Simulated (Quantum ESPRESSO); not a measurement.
# Phonon transport in PbS (Fm-3m) with pw.x and phono3py, part 3 of 4

How well does the lattice of PbS conduct heat, and how do the transport settings change the answer?

Experimental results on record:
- thermal conductivity 2.9 W/m/K near room temperature (given in “Combining the AFLOW GIBBS and Elastic Libraries to efficiently and robustly screen thermo-mechanical properties of solids”, 2017, arXiv:1611.05714)
- thermal conductivity 2.9 W/m/K near room temperature (given in “Predicting the lattice thermal conductivity of solids by solving the Boltzmann transport equation: AFLOW - AAPL an automated, accurate and efficient framework”, 2017, arXiv:1611.05481)

Quantum ESPRESSO 7.5; DFT LDA, scalar-relativistic, plane waves, GBRV ultrasoft pseudopotentials.

So far. Step 2 (Probe on a coarse mesh): The start is under -2.8 GPa at this level and looks like an insulator or semiconductor on this mesh. Step 3 (Relaxation): After the last step pw.x solved the final cell once more on a basis chosen for it, which moves the energy without moving the atoms. The relaxed cell has a = 5.841 Å (conventional setting).

The database entry behind the starting cell differs from later determinations by our own check (about 0.1 % short), so it need not match the best structure at ambient conditions.

**4. Self-consistent run**

A tight ground state at this cell gives the energy of this member; its pressure is the stress at this cutoff, which can carry an offset from the finite basis.

Contents of scf.in:

```
&control
   calculation = 'scf'
   prefix = 'x'
   outdir = './tmp'
   pseudo_dir = './pseudo'
   tprnfor = .true.
   tstress = .true.
/
&system
   ibrav = 0
   nat = 2
   ntyp = 2
   ecutwfc = 40.0
   ecutrho = 240.0
   occupations = 'smearing'
   smearing = 'gaussian'
   degauss = 0.002
/
&electrons
   conv_thr = 1.0d-12
   mixing_beta = 0.7
   electron_maxstep = 100
/
ATOMIC_SPECIES
 Pb    207.2000  Pb.upf
 S      32.0600  S.upf
CELL_PARAMETERS angstrom
     0.000000000    2.920312353    2.920312353
     2.920312353    0.000000000    2.920312353
     2.920312353    2.920312353    0.000000000
ATOMIC_POSITIONS crystal
 Pb     0.000000000   0.000000000   0.000000000
 S      0.500000000   0.500000000   0.500000000
K_POINTS automatic
 12 12 12 0 0 0
```

Started as:

```bash
> OMP_NUM_THREADS=1 mpirun -n 8 pw.x -nk 8 -in scf.in > scf.out
```

Log:

```text
[banner, memory and clock lines left out]
Program PWSCF v.7.5

     Message from routine setup:
     using ibrav=0 with symmetry is DISCOURAGED, use correct ibrav instead

     G-vector sticks info

     bravais-lattice index     =            0
     lattice parameter (alat)  =       7.8045  a.u.
     unit-cell volume          =     336.1356 (a.u.)^3
     number of atoms/cell      =            2
     number of atomic types    =            2
     number of electrons       =        20.00
     number of Kohn-Sham states=           14
     kinetic-energy cutoff     =      40.0000  Ry
     charge density cutoff     =     240.0000  Ry
     scf convergence threshold =      1.0E-12
     mixing beta               =       0.7000
     number of iterations used =            8  plain     mixing
     Exchange-correlation=  SLA  PZ   NOGX NOGC
                           (   1   1   0   0   0   0   0)

     celldm(1)=   7.804466  celldm(2)=   0.000000  celldm(3)=   0.000000
     celldm(4)=   0.000000  celldm(5)=   0.000000  celldm(6)=   0.000000

     crystal axes: (cart. coord. in units of alat)
               a(1) = (   0.000000   0.707107   0.707107 )
               a(2) = (   0.707107   0.000000   0.707107 )
               a(3) = (   0.707107   0.707107   0.000000 )

     reciprocal axes: (cart. coord. in units 2 pi/alat)
               b(1) = ( -0.707107  0.707107  0.707107 )
               b(2) = (  0.707107 -0.707107  0.707107 )
               b(3) = (  0.707107  0.707107 -0.707107 )

     PseudoPot. # 1 for Pb read from file:
     ./pseudo/Pb.upf
     Pseudo is Ultrasoft + core correction, Zval = 14.0
     Using radial grid of  899 points,  6 beta functions with:
                l(1) =   0
                l(2) =   0
                l(3) =   1
                l(4) =   1
                l(5) =   2
                l(6) =   2
     Q(r) pseudized with  6 coefficients,  rinner =    1.000   1.000   1.000
                                                       1.000   1.000

     PseudoPot. # 2 for S  read from file:
     ./pseudo/S.upf
     Pseudo is Ultrasoft + core correction, Zval =  6.0
     Using radial grid of  907 points,  6 beta functions with:
                l(1) =   0
                l(2) =   0
                l(3) =   1
                l(4) =   1
                l(5) =   2
                l(6) =   2
     Q(r) pseudized with  8 coefficients,  rinner =    1.300   1.300   1.300
                                                       1.300   1.300

     atomic species   valence    mass     pseudopotential
     Pb               14.00   207.20000     Pb( 1.00)
     S                 6.00    32.06000     S ( 1.00)

     48 Sym. Ops., with inversion, found

   Cartesian axes

     site n.     atom                  positions (alat units)
         1        Pb     tau(   1) = (   0.0000000   0.0000000   0.0000000  )
         2        S      tau(   2) = (   0.7071068   0.7071068   0.7071068  )

     number of k points=    72  Gaussian smearing, width (Ry)=  0.0020
                       cart. coord. in units 2pi/alat
        k(    1) = (   0.0000000   0.0000000   0.0000000), wk =   0.0011574
        k(    2) = (   0.0589256   0.0589256  -0.0589256), wk =   0.0092593
        k(    3) = (   0.1178511   0.1178511  -0.1178511), wk =   0.0092593
        k(    4) = (   0.1767767   0.1767767  -0.1767767), wk =   0.0092593
        k(    5) = (   0.2357023   0.2357023  -0.2357023), wk =   0.0092593
        k(    6) = (   0.2946278   0.2946278  -0.2946278), wk =   0.0092593
        k(    7) = (  -0.3535534  -0.3535534   0.3535534), wk =   0.0046296
        k(    8) = (   0.1178511   0.0000000  -0.0000000), wk =   0.0069444
        k(    9) = (   0.1767767   0.0589256  -0.0589256), wk =   0.0277778
        k(   10) = (   0.2357023   0.1178511  -0.1178511), wk =   0.0277778
        k(   11) = (   0.2946278   0.1767767  -0.1767767), wk =   0.0277778
        k(   12) = (   0.3535534   0.2357023  -0.2357023), wk =   0.0277778
        k(   13) = (  -0.2946278  -0.4124790   0.4124790), wk =   0.0277778
        k(   14) = (  -0.2357023  -0.3535534   0.3535534), wk =   0.0277778
        k(   15) = (  -0.1767767  -0.2946278   0.2946278), wk =   0.0277778
        k(   16) = (  -0.1178511  -0.2357023   0.2357023), wk =   0.0277778
[...]
k(   65) = (  -0.2357023  -0.4714045   0.7071068), wk =   0.0277778
        k(   66) = (  -0.1767767  -0.4124790   0.6481812), wk =   0.0555556
        k(   67) = (  -0.1178511  -0.3535534   0.5892557), wk =   0.0277778
        k(   68) = (  -0.1178511  -0.4714045   0.7071068), wk =   0.0277778
        k(   69) = (  -0.0589256  -0.4124790   0.6481812), wk =   0.0555556
        k(   70) = (   0.0000000  -0.3535534   0.5892557), wk =   0.0277778
        k(   71) = (  -0.7071068   0.2357023   0.0000000), wk =   0.0138889
        k(   72) = (  -0.7071068   0.3535534   0.0000000), wk =   0.0069444

     Dense  grid:    21187 G-vectors     FFT dimensions: (  40,  40,  40)

     Smooth grid:    11575 G-vectors     FFT dimensions: (  32,  32,  32)

     Check: negative core charge=   -0.000005

     Initial potential from superposition of free atoms

     starting charge      19.9982, renormalised to      20.0000

     negative rho (up, down):  1.655E-02 0.000E+00
     Starting wfcs are   13 randomized atomic wfcs +    1 random wfcs

     per-process dynamical memory:    26.1 Mb

     Self-consistent Calculation

     iteration #  1     ecut=    40.00 Ry     beta= 0.70
     Davidson diagonalization with overlap
     ethr =  1.00E-02,  avg # of iterations =  4.3

     Threshold (ethr) on eigenvalues was too large:
     Diagonalizing with lowered threshold

     Davidson diagonalization with overlap
     ethr =  5.23E-04,  avg # of iterations =  1.3

     negative rho (up, down):  1.551E-02 0.000E+00

     total energy              =    -188.15451871 Ry
     estimated scf accuracy    <       0.10232102 Ry

     iteration #  2     ecut=    40.00 Ry     beta= 0.70
     Davidson diagonalization with overlap
     ethr =  5.12E-04,  avg # of iterations =  2.0

     negative rho (up, down):  1.601E-02 0.000E+00

     total energy              =    -188.18009450 Ry
     estimated scf accuracy    <       0.08710264 Ry

     iteration #  3     ecut=    40.00 Ry     beta= 0.70
     Davidson diagonalization with overlap
     ethr =  4.36E-04,  avg # of iterations =  2.0

     negative rho (up, down):  1.593E-02 0.000E+00

     total energy              =    -188.19834933 Ry
     estimated scf accuracy    <       0.00043155 Ry

     iteration #  4     ecut=    40.00 Ry     beta= 0.70
[...]
-7.7734  -7.7734  -7.7404  -7.6842  -7.6842  -3.5248  -0.1816   7.1358
     7.1358   9.1020   9.1603  10.7931  10.7931  16.4221

          k = 0.1179 0.0000-0.0000 (  1443 PWs)   bands (ev):

    -7.7443  -7.7398  -7.7374  -7.7374  -7.7311  -4.8516   2.7155   6.5871
     6.5871   7.1555  12.9421  14.0100  14.0100  15.0207

          k = 0.1768 0.0589-0.0589 (  1428 PWs)   bands (ev):

    -7.7493  -7.7447  -7.7373  -7.7306  -7.7239  -4.6998   2.2830   6.5209
     6.5771   7.5805  11.9253  13.4019  13.5894  14.9769

          k = 0.2357 0.1179-0.1179 (  1424 PWs)   bands (ev):

    -7.7610  -7.7443  -7.7429  -7.7208  -7.7103  -4.4326   1.6247   6.5247
     6.6707   7.9600  11.0144  12.5849  12.8862  15.2124

          k = 0.2946 0.1768-0.1768 (  1429 PWs)   bands (ev):

    -7.7722  -7.7536  -7.7406  -7.7092  -7.6965  -4.0832   0.9035   6.6048
     6.7686   8.1980  10.3555  11.9238  12.1584  15.6553

          k = 0.3536 0.2357-0.2357 (  1438 PWs)   bands (ev):

    -7.7798  -7.7623  -7.7389  -7.6981  -7.6867  -3.7240   0.2703   6.7524
     6.7857   8.3137   9.9555  11.5311  11.5362  16.3506

          k =-0.2946-0.4125 0.4125 (  1444 PWs)   bands (ev):

    -7.7821  -7.7682  -7.7380  -7.6906  -7.6835  -3.4952  -0.0926   6.6782
     6.9363   8.4610   9.6883  11.0988  11.4683  16.4221

          k =-0.2357-0.3536 0.3536 (  1435 PWs)   bands (ev):

    -7.7785  -7.7695  -7.7378  -7.6889  -7.6880  -3.5466  -0.0182   6.5054
     7.0980   8.6441   9.5642  10.9190  11.6908  16.4222

          k =-0.1768-0.2946 0.2946 (  1439 PWs)   bands (ev):

    -7.7700  -7.7659  -7.7383  -7.6989  -7.6935  -3.8396   0.4505   6.3587
     7.1715   8.5692   9.8695  11.0574  12.1023  16.3963

          k =-0.1179-0.2357 0.2357 (  1421 PWs)   bands (ev):

    -7.7589  -7.7584  -7.7395  -7.7131  -7.7031  -4.2078   1.1218   6.2923
     7.1332   8.2266  10.5889  11.5187  12.6186  15.9796

          k =-0.0589-0.1768 0.1768 (  1428 PWs)   bands (ev):

[...]
k =-0.0000-0.1179 0.1179 (  1432 PWs)   bands (ev):

[...]
k = 0.2357 0.0000-0.0000 (  1431 PWs)   bands (ev):

[...]
k = 0.2946 0.0589-0.0589 (  1431 PWs)   bands (ev):

[...]
k = 0.3536 0.1179-0.1179 (  1426 PWs)   bands (ev):

[...]
k = 0.4125 0.1768-0.1768 (  1434 PWs)   bands (ev):

[...]
k =-0.2357-0.4714 0.4714 (  1443 PWs)   bands (ev):

[...]
k =-0.1768-0.4125 0.4125 (  1443 PWs)   bands (ev):

[...]
k =-0.1179-0.3536 0.3536 (  1437 PWs)   bands (ev):

[...]
k =-0.0589-0.2946 0.2946 (  1425 PWs)   bands (ev):

[...]
k = 0.0000-0.2357 0.2357 (  1432 PWs)   bands (ev):

[...]
k = 0.3536 0.0000 0.0000 (  1427 PWs)   bands (ev):

[...]
k = 0.4125 0.0589-0.0589 (  1431 PWs)   bands (ev):

[...]
k = 0.4714 0.1179-0.1179 (  1430 PWs)   bands (ev):

[...]
k =-0.1768-0.5303 0.5303 (  1439 PWs)   bands (ev):

[...]
k =-0.1179-0.4714 0.4714 (  1440 PWs)   bands (ev):

[...]
k =-0.0589-0.4125 0.4125 (  1441 PWs)   bands (ev):

[...]
k = 0.0000-0.3536 0.3536 (  1428 PWs)   bands (ev):

[...]
k = 0.4714 0.0000-0.0000 (  1439 PWs)   bands (ev):

[...]
k = 0.5303 0.0589-0.0589 (  1432 PWs)   bands (ev):

[...]
k =-0.1179-0.5893 0.5893 (  1449 PWs)   bands (ev):

[...]
k =-0.0589-0.5303 0.5303 (  1444 PWs)   bands (ev):

[...]
k = 0.5893 0.0000-0.0000 (  1435 PWs)   bands (ev):

[...]
k = 0.0000-0.5893 0.5893 (  1438 PWs)   bands (ev):

[...]
k =-0.7071 0.0000 0.0000 (  1428 PWs)   bands (ev):

[...]
k = 0.2357 0.1179 0.0000 (  1425 PWs)   bands (ev):

[...]
k = 0.2946 0.1768-0.0589 (  1433 PWs)   bands (ev):

[...]
k = 0.3536 0.2357-0.1179 (  1431 PWs)   bands (ev):

[...]
k = 0.3536 0.1179 0.0000 (  1428 PWs)   bands (ev):

[...]
k = 0.4125 0.1768-0.0589 (  1434 PWs)   bands (ev):

[...]
k = 0.0000-0.2357 0.3536 (  1432 PWs)   bands (ev):

[...]
k = 0.4714 0.1179-0.0000 (  1433 PWs)   bands (ev):

[...]
k =-0.1179-0.5893 0.7071 (  1439 PWs)   bands (ev):

[...]
k =-0.0589-0.5303 0.6482 (  1438 PWs)   bands (ev):

[...]
k =-0.0000-0.4714 0.5893 (  1443 PWs)   bands (ev):

[...]
k =-0.7071 0.1179-0.0000 (  1436 PWs)   bands (ev):

[...]
k =-0.2357-0.4714 0.7071 (  1446 PWs)   bands (ev):

    -7.8362  -7.7441  -7.7381  -7.6948  -7.6874  -3.4662   0.7510   5.0868
[...]
k =-0.1768-0.4125 0.6482 (  1442 PWs)   bands (ev):

    -7.8466  -7.7423  -7.7327  -7.7042  -7.6793  -3.2101   0.5528   4.8117
[...]
k =-0.1179-0.3536 0.5893 (  1430 PWs)   bands (ev):

    -7.8502  -7.7438  -7.7209  -7.7157  -7.6761  -3.1063   0.4695   4.7453
[...]
k =-0.1179-0.4714 0.7071 (  1434 PWs)   bands (ev):

    -7.8773  -7.7477  -7.7278  -7.6941  -7.6725  -3.1051   0.8413   4.3890
     4.8277   7.1890  11.8730  13.1362  13.8053  15.8509

          k =-0.0589-0.4125 0.6482 (  1438 PWs)   bands (ev):

    -7.8746  -7.7368  -7.7305  -7.7076  -7.6697  -2.9987   0.7477   4.1857
     4.6627   7.6903  11.3023  13.3533  13.8080  16.3874

          k = 0.0000-0.3536 0.5893 (  1438 PWs)   bands (ev):

    -7.8632  -7.7384  -7.7221  -7.7178  -7.6727  -3.0390   0.6376   4.3416
     4.7969   7.9558  10.9136  13.3923  13.5754  16.4195

          k =-0.7071 0.2357 0.0000 (  1430 PWs)   bands (ev):

    -7.8936  -7.7490  -7.7226  -7.6952  -7.6669  -2.9656   0.9787   3.8110
     4.7361   7.1040  12.1429  13.1334  14.1460  15.9332

          k =-0.7071 0.3536 0.0000 (  1448 PWs)   bands (ev):

    -7.8773  -7.7323  -7.7226  -7.7226  -7.6669  -2.9532   0.8037   4.2454
     4.2454   7.9672  11.0866  13.6335  13.6335  16.4194

     the Fermi energy is     9.1312 ev

!    total energy              =    -188.19856805 Ry
     estimated scf accuracy    <          1.0E-13 Ry
     smearing contrib. (-TS)   =      -0.00000166 Ry
     internal energy E=F+TS    =    -188.19856640 Ry

     The total energy is F=E-TS. E is the sum of the following terms:
     one-electron contribution =     -34.28980527 Ry
     hartree contribution      =      30.59858629 Ry
     xc contribution           =     -71.54706201 Ry
     ewald contribution        =    -112.96028540 Ry

     convergence has been achieved in  26 iterations

     negative rho (up, down):  1.615E-02 0.000E+00

     Forces acting on atoms (cartesian axes, Ry/au):

     atom    1 type  1   force =     0.00000000    0.00000000   -0.00000000
     atom    2 type  2   force =    -0.00000000   -0.00000000    0.00000000

     Total force =     0.000000     Total SCF correction =     0.000000

     Computing stress (Cartesian axis) and pressure

     negative rho (up, down):  1.615E-02 0.000E+00
          total   stress  (Ry/bohr**3)                   (kbar)     P=        0.21
   0.00000142  -0.00000000   0.00000000            0.21       -0.00        0.00
  -0.00000000   0.00000142  -0.00000000           -0.00        0.21       -0.00
   0.00000000  -0.00000000   0.00000142            0.00       -0.00        0.21

     XML data file, charge density, pseudopotentials, collected wavefunctions
```

The job ended after 6.8 s (8 MPI ranks of Arm Neoverse V2, shared host; 54 s of CPU time).

Numbers from this step:

* pressure: 0.021 GPa
* gap on the k-mesh: 0.05830 eV

On a basis chosen for the relaxed cell the pressure is 0.021 GPa, small enough for phonons.

[end of part 3 of 4]

[Logs are printed without paths, hosts, clocks, repeated set-up lines and the standing remarks that a program may print on its own settings, such as how far it seeks lower states.]

[Hosts, paths, dates, database ids (printed as entryN), source tags and the programs' standing remarks are cut or masked in the printed files.]

[A step with changed settings may run another functional than the one named; its input shows which.]

[Of the runs on displaced cells, only some may be shown.]
